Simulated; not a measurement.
```
Collinear magnetic orders of Mn7BiO12
1.0
     5.37169   -3.76121    0.00000
     5.37169    3.76121    0.00000
    -5.35859    0.00000    5.42492
Mn Bi O
7 1 12
Direct
  0.99447 0.99447 0.48973
  0.49966 0.49966 0.00257
  0.50335 0.50335 0.50202
  0.48579 0.00186 0.99912
  0.00186 0.48579 0.99912
  0.49987 0.00218 0.49706
  0.00218 0.49987 0.49706
  0.96736 0.96736 0.98770
  0.16505 0.16505 0.85030
  0.81057 0.81057 0.48763
  0.82576 0.82576 0.12219
  0.17369 0.17369 0.48097
  0.31740 0.69980 0.83706
  0.69980 0.31740 0.83706
  0.52431 0.86998 0.68739
  0.86998 0.52431 0.68739
  0.67696 0.29333 0.16201
  0.29333 0.67696 0.16201
  0.50031 0.13990 0.32831
  0.13990 0.50031 0.32831
# method: PBEsol with U = 4 eV on Mn d; plane-wave spin-polarised DFT, collinear, default PAW files, self-consistent single point (and 2 further levels or steps)
# program: unnamed code
# settings of one run: cutoff 420 eV, 4×4×4 k-mesh, Fermi-Dirac occupations, smearing width 0.05 eV, start orbitals atoms, PAW set soft 2
# cost: 6 runs, 8.5 min in all on 16 threads of Arm Neoverse V2, shared host (the runs of this entry)
# notes: The run is spin-polarised, with a total moment of 28.00 μB a cell. The program’s warnings: filled band counts differ across k points. Functional: PBEsol with U = 4 eV on Mn d. The cell is a computed entry of a database, at its computed volume; whether it is the phase that this substance takes at low temperature was not checked, so the results belong to this structure alone. This state has no gap, for one spin at least. Whether the real crystal is a metal was not checked: correlation or a distortion that this level or cell lacks can open a gap in such compounds, and a U can create order in a metal.
# lowest state found: ferromagnetic (initial ferro +++++++)
# largest site moment in that state: 3.56 μB
# net moment a cell in that state: 28 μB
# next state: ferrimagnetic, 60.4 meV a magnetic atom higher
```

[Logs and program files are shortened in this print: banners, set-up blocks, solver, clock and traceback lines can be left out without a mark of their own.]

[Logs are printed without paths, hosts, clocks, repeated set-up lines and the standing remarks that a program may print on its own settings, such as how far it seeks lower states.]

[Hosts, paths, dates, database ids (printed as entryN), source tags and the programs' standing remarks are cut or masked in the printed files.]

[Where a cell is said to come from a database of computed structures, the database is the Materials Project.]
